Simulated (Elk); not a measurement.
# KI (Pm-3m): optical spectra by all-electron TDDFT kernels and BSE

Can a cheap TDDFT kernel stand in for the Bethe-Salpeter equation in KI (Pm-3m)?

Program: Elk 11.2.3 (patched build). Level of theory: LDA with a scissors shift, linear response and BSE, all-electron APW+lo. Results are calculated unless marked as measured.

Report form: the programs' logs are mostly left out.

## Step 1: Starting point

The structure is cubic, space group Pm-3m (No. 221). The conventional cell has a = 4.291 Å, b = 4.291 Å, c = 4.291 Å, α = 90.00°, β = 90.00°, γ = 90.00°. Nearest to K lie 8 I at 3.72 Å. Nearest to I lie 8 K at 3.72 Å. Farther neighbours and most contacts between anions are not listed.

The cell and positions are those that the Materials Project relaxed with its own functionals (PBE, PBE+U or r2SCAN), kept fixed. This is not the form that KI usually takes at ambient conditions. Spin-orbit coupling is left out unless a step names it.

## Step 2: Ground state

Contents of elk.in:

```
tasks
  0

xctype
  3

rgkmax
  8.5

gmaxvr
  18.0

lmaxapw
  10

lmaxo
  8

nxlo
  2

lorbcnd
  .true.

autolinengy
  .true.

tshift
  .false.

ngridk
  6 6 6

swidth
  0.0005

maxscl
  80

sppath
  './'

avec
  8.1091864343 0.0000000000 0.0000000000
  0.0000000000 8.1091864343 0.0000000000
  0.0000000000 0.0000000000 8.1091864343

atoms
  2
  'K.in'
  1
  0.0000000000 0.0000000000 0.0000000000
  'I.in'
  1
  0.5000000000 0.5000000000 0.5000000000
```

The run is started by

```console
$ OMP_NUM_THREADS=4 elk > log
```

It took 9.8 s on 4 threads of Arm Neoverse V2, shared host; peak memory 0.21 GiB.

Gap 2.98 eV, least direct gap 3.35 eV on this mesh.

## Step 3: TB09 potential

The TB09 potential is fitted to give wider gaps than a GGA at the cost of a density functional; the difference of the two least direct gaps sets the scissors shift.

Edit elk.in of step 2 so:

```diff
@@ -4,3 +4,3 @@
 xctype
-  3
+  100 208 12
 
@@ -18,9 +18,3 @@
 
-nxlo
-  2
-
 lorbcnd
-  .true.
-
-autolinengy
   .true.
@@ -37,3 +31,12 @@
 maxscl
-  80
+  35
+
+mixtype
+  3
+
+epspot
+  1.e-5
+
+epsengy
+  1.0
```

The run is started by

```console
$ OMP_NUM_THREADS=4 elk > log
```

Run time: 51 s. Hardware: 4 threads; peak memory 0.25 GiB.

Gap 5.26 eV, least direct gap 5.47 eV on this mesh. The potential's own target was not met, but the gap had settled. The shift taken is 2.117 eV.

## Step 4: Shifted mesh for spectra

Spectra converge faster on a mesh shifted off the symmetry points, so the states are solved again there.

Edit elk.in of step 3 so:

```diff
@@ -4,3 +4,3 @@
 xctype
-  100 208 12
+  3
 
@@ -18,3 +18,9 @@
 
+nxlo
+  2
+
 lorbcnd
+  .true.
+
+autolinengy
   .true.
@@ -25,3 +31,3 @@
 ngridk
-  6 6 6
+  2 2 2
 
@@ -31,12 +37,9 @@
 maxscl
-  35
+  80
 
-mixtype
-  3
+vkloff
+  0.05 0.15 0.25
 
-epspot
-  1.e-5
-
-epsengy
-  1.0
+nempty
+  10
```

The run is started by

```console
$ OMP_NUM_THREADS=4 elk > log
```

The job ended after 6.2 s (4 threads; peak memory 0.21 GiB; 15 s of CPU time).

Gap 3.54 eV, least direct gap 3.84 eV on this mesh.

## Step 5: Independent particles

The simplest spectrum: a sum over transitions, no local fields.

Edit elk.in of step 4 so:

```diff
@@ -1,3 +1,4 @@
 tasks
-  0
+  120
+  121
 
@@ -33,8 +34,2 @@
 
-swidth
-  0.0005
-
-maxscl
-  80
-
 vkloff
@@ -44,2 +39,20 @@
   10
+
+swidth
+  0.00551
+
+scissor
+  0.07778
+
+gmaxrf
+  2.5
+
+wplot
+  289 100 0
+  0.0 0.5318
+
+optcomp
+  1 1
+  2 2
+  3 3
```

The run is started by

```console
$ OMP_NUM_THREADS=4 elk > log
```

Elapsed: 0.84 s, on 4 threads; peak memory 0.16 GiB; 2.4 s of CPU time.

ε(0) = 3.57, tallest peak 13.4 at 7.86 eV.

## Step 6: RPA with local fields

Local fields come in through the Hartree kernel.

Edit elk.in of step 5 so:

```diff
@@ -1,4 +1,3 @@
 tasks
-  120
-  121
+  320
 
@@ -47,3 +46,3 @@
 gmaxrf
-  2.5
+  1.5
 
@@ -57,2 +56,5 @@
   3 3
+
+fxctype
+  1
```

The run is started by

```console
$ OMP_NUM_THREADS=4 elk > log
```

The job ended after 1.2 s (4 threads; peak memory 0.18 GiB; 4 s of CPU time).

ε(0) = 3.09, tallest peak 9.15 at 7.96 eV.

## Step 7: Bootstrap kernel

The bootstrap kernel is long-ranged and tied to the screening, and can bind an exciton.

Edit elk.in of step 6 so:

```diff
@@ -58,3 +58,3 @@
 fxctype
-  1
+  210
```

The run is started by

```console
$ OMP_NUM_THREADS=4 elk > log
```

The job ended after 1.4 s (4 threads; peak memory 0.18 GiB).

ε(0) = 3.57, tallest peak 10.3 at 7.76 eV.

## Step 8: Adiabatic LDA kernel

A local kernel lacks the 1/q² term that binds excitons in a solid.

Edit elk.in of step 7 so:

```diff
@@ -58,3 +58,3 @@
 fxctype
-  210
+  3
```

The run is started by

```console
$ OMP_NUM_THREADS=4 elk > log
```

Run time: 4 s. Hardware: 4 threads; peak memory 0.18 GiB.

ε(0) = 3.27, tallest peak 10.4 at 7.96 eV.

## Step 9: Inverse dielectric matrix

The static inverse dielectric matrix screens the electron-hole attraction in the next steps.

Edit elk.in of step 8 so:

```diff
@@ -1,3 +1,3 @@
 tasks
-  320
+  180
 
@@ -46,3 +46,3 @@
 gmaxrf
-  1.5
+  2.5
 
@@ -56,5 +56,2 @@
   3 3
-
-fxctype
-  3
```

The run is started by

```console
$ OMP_NUM_THREADS=4 elk > log
```

Wall time 6.6 s (4 threads); peak memory 0.18 GiB.

## Step 10: BSE

Light makes an electron and a hole together. The Bethe-Salpeter equation adds their screened attraction and their exchange, in a window of bands around the gap.

Edit elk.in of step 9 so:

```diff
@@ -1,3 +1,5 @@
 tasks
-  180
+  185
+  186
+  187
 
@@ -57,2 +59,8 @@
 
+nvbse
+  3
+
+ncbse
+  3
+
 sppath
```

The run is started by

```console
$ OMP_NUM_THREADS=4 elk > log
```

Wall time 1.9 s (4 threads); peak memory 0.18 GiB; 6.4 s of CPU time.

ε(0) = 3.30, tallest peak 9.71 at 6.51 eV; lowest state 4.481 eV.

Broadening 0.15 eV; scissors 2.12 eV from TB09; shifted mesh; transition window only; mean of xx, yy and zz. Limits: finite bands, cutoff and mesh; coarse k mesh; exciton not shown settled in the k mesh. The ε₂, BSE by photon energy; read off at these points:

| photon energy (eV) | ε₂, BSE |
| --- | --- |
| 0.000 | 0 |
| 0.250 | 0.00565 |
| 0.500 | 0.0115 |
| 0.750 | 0.0176 |
| 1.000 | 0.0243 |
| 1.250 | 0.0317 |
| 1.500 | 0.0403 |
| 1.750 | 0.0504 |
| 2.000 | 0.0627 |
| 2.250 | 0.0781 |
| 2.500 | 0.0982 |
| 2.750 | 0.126 |
| 3.000 | 0.165 |
| 3.250 | 0.225 |
| 3.500 | 0.326 |
| 3.750 | 0.524 |
| 4.000 | 1.02 |
| 4.250 | 2.91 |
| 4.500 | 9.58 |
| 4.750 | 5.61 |
| 5.000 | 3.45 |
| 5.250 | 1.96 |
| 5.500 | 3.02 |
| 5.708 | 6.39 |
| 5.750 | 6.24 |
| 6.000 | 4.66 |
| 6.250 | 4.57 |
| 6.500 | 9.63 |
| 6.750 | 7.41 |
| 7.000 | 3.68 |
| 7.250 | 3.05 |
| 7.500 | 2.89 |
| 7.750 | 2.73 |
| 8.000 | 2.48 |
| 8.250 | 1.60 |
| 8.500 | 0.709 |
| 8.750 | 0.767 |
| 9.000 | 0.765 |
| 9.250 | 1.08 |
| 9.500 | 0.569 |
| 9.750 | 0.340 |
| 10.000 | 0.213 |
| 10.250 | 0.117 |
| 10.500 | 0.0845 |
| 10.750 | 0.0672 |
| 11.000 | 0.0559 |
| 11.250 | 0.0477 |
| 11.500 | 0.0414 |
| 11.750 | 0.0364 |
| 12.000 | 0.0323 |
| 12.250 | 0.0289 |
| 12.500 | 0.0260 |
| 12.750 | 0.0236 |
| 13.000 | 0.0215 |
| 13.250 | 0.0196 |
| 13.500 | 0.0180 |
| 13.750 | 0.0166 |
| 14.000 | 0.0153 |
| 14.250 | 0.0142 |

## Step 11: BSE, triplet (no exchange term)

Edit elk.in of step 10 so:

```diff
@@ -65,2 +65,5 @@
 
+hxbse
+  .false.
+
 sppath
```

The run is started by

```console
$ OMP_NUM_THREADS=4 elk > log
```

Run time: 1.7 s. Hardware: 4 threads; peak memory 0.18 GiB.

The lowest triplet lies at 4.321 eV; without spin-orbit coupling triplets are dark, so no spectrum is read.

## Step 12: BSE, no direct term

Edit elk.in of step 11 so:

```diff
@@ -65,3 +65,3 @@
 
-hxbse
+hdbse
   .false.
```

The run is started by

```console
$ OMP_NUM_THREADS=4 elk > log
```

Wall time 1.2 s (4 threads); peak memory 0.18 GiB.

ε(0) = 2.63, tallest peak 9.34 at 8.06 eV; lowest state 6.010 eV.

## Step 13: BSE, fewer transitions

Edit elk.in of step 12 so:

```diff
@@ -60,9 +60,6 @@
 nvbse
-  3
+  2
 
 ncbse
-  3
-
-hdbse
-  .false.
+  2
```

The run is started by

```console
$ OMP_NUM_THREADS=4 elk > log
```

Wall time 1.6 s (4 threads); peak memory 0.18 GiB.

ε(0) = 2.72, tallest peak 9.22 at 4.56 eV; lowest state 4.506 eV.

## Step 14: BSE, beyond Tamm-Dancoff

Edit elk.in of step 13 so:

```diff
@@ -60,6 +60,9 @@
 nvbse
-  2
+  3
 
 ncbse
-  2
+  3
+
+bsefull
+  .true.
```

The run is started by

```console
$ OMP_NUM_THREADS=4 elk > log
```

The job ended after 2.3 s (4 threads; peak memory 0.18 GiB; 8.3 s of CPU time).

ε(0) = 3.30, tallest peak 9.83 at 6.51 eV; lowest state 4.479 eV.

## Step 15: BSE, no conduction bands

Edit elk.in of step 14 so:

```diff
@@ -63,6 +63,3 @@
 ncbse
-  3
-
-bsefull
-  .true.
+  0
```

The run is started by

```console
$ OMP_NUM_THREADS=4 elk > log
```

Elapsed: 0.43 s, on 4 threads; peak memory 0.14 GiB.

The run stopped with an error after 0.43 s.

The program's words: Error(genidxbse): invalid number of valence or conduction transition states : 3 0

The fault put into this input: no conduction bands.

## Step 16: The spectra together

All on the shifted 2×2×2 mesh, broadened by 0.15 eV. Times are wall times on 4 threads of Arm Neoverse V2, shared host, good to a factor of about two. BSE times leave out the screening step.

| level | ε(0) | tallest peak (eV) | height | lowest state (eV) | binding (eV) | time |
| --- | --- | --- | --- | --- | --- | --- |
| independent particles | 3.57 | 7.86 | 13.4 | - | - | 0.84 s |
| RPA with local fields | 3.09 | 7.96 | 9.15 | - | - | 1.2 s |
| bootstrap kernel | 3.57 | 7.76 | 10.3 | - | - | 1.4 s |
| adiabatic LDA kernel | 3.27 | 7.96 | 10.4 | - | - | 4 s |
| BSE | 3.30 | 6.51 | 9.71 | 4.481 | 1.471 | 1.9 s |
| BSE, triplet (no exchange term) | - | - | - | 4.321 | 1.631 | 1.7 s |
| BSE, no direct term | 2.63 | 8.06 | 9.34 | 6.010 | -0.057 | 1.2 s |
| BSE, fewer transitions | 2.72 | 4.56 | 9.22 | 4.506 | 1.446 | 1.6 s |
| BSE, beyond Tamm-Dancoff | 3.30 | 6.51 | 9.83 | 4.479 | 1.473 | 2.3 s |

## Step 17: Summary of results

| Property | Result |
| --- | --- |
| LDA gap | 2.98 eV |
| TB09 gap | 5.26 eV (loop not fully converged; the shift rests on it) |
| lowest exciton, BSE | 4.48 eV (not settled in the k mesh) |
| kernel nearest to BSE | bootstrap kernel |

In words: Judged by the weight under ε₂ up to 1 eV above the direct gap, bootstrap kernel comes nearest to BSE (42 % of it); the others hold 23 % (independent particles), 22 % (adiabatic LDA kernel) and 20 % (RPA with local fields). BSE puts the lowest exciton at 4.48 eV, 1.47 eV under the least direct gap on this mesh; one mesh cell's Coulomb term is 1.54 eV, so the binding is not shown settled. Local fields lower ε(0) from 3.57 to 3.09. BSE gives 3.30 from its narrow window of bands, against 2.63 without the direct term. No kernel puts its tallest peak under the direct gap; smaller peaks under it are not judged by this test. The variant «triplet (no exchange term)» moves the lowest state by −0.160 eV. The variant «no direct term» moves the lowest state by +1.529 eV. The variant «fewer transitions» moves the lowest state by +0.025 eV. The variant «beyond Tamm-Dancoff» moves the lowest state by −0.002 eV. The mesh is coarse, so peak shapes are jagged and only trends between levels carry over. The shifted mesh breaks the symmetry, so axes that should agree can differ.

[Paths, hosts, dates, memory and timing lines, banners, echoed tables and standing remarks are left out of the program output.]

[Logs are printed without paths, hosts, clocks, repeated set-up lines and the standing remarks that a program may print on its own settings, such as how far it seeks lower states.]

[Runs of the session that timed out or met a known fault of the program may be left out.]

[Hosts, paths, dates, database ids (printed as entryN), source tags and the programs' standing remarks are cut or masked in the printed files.]
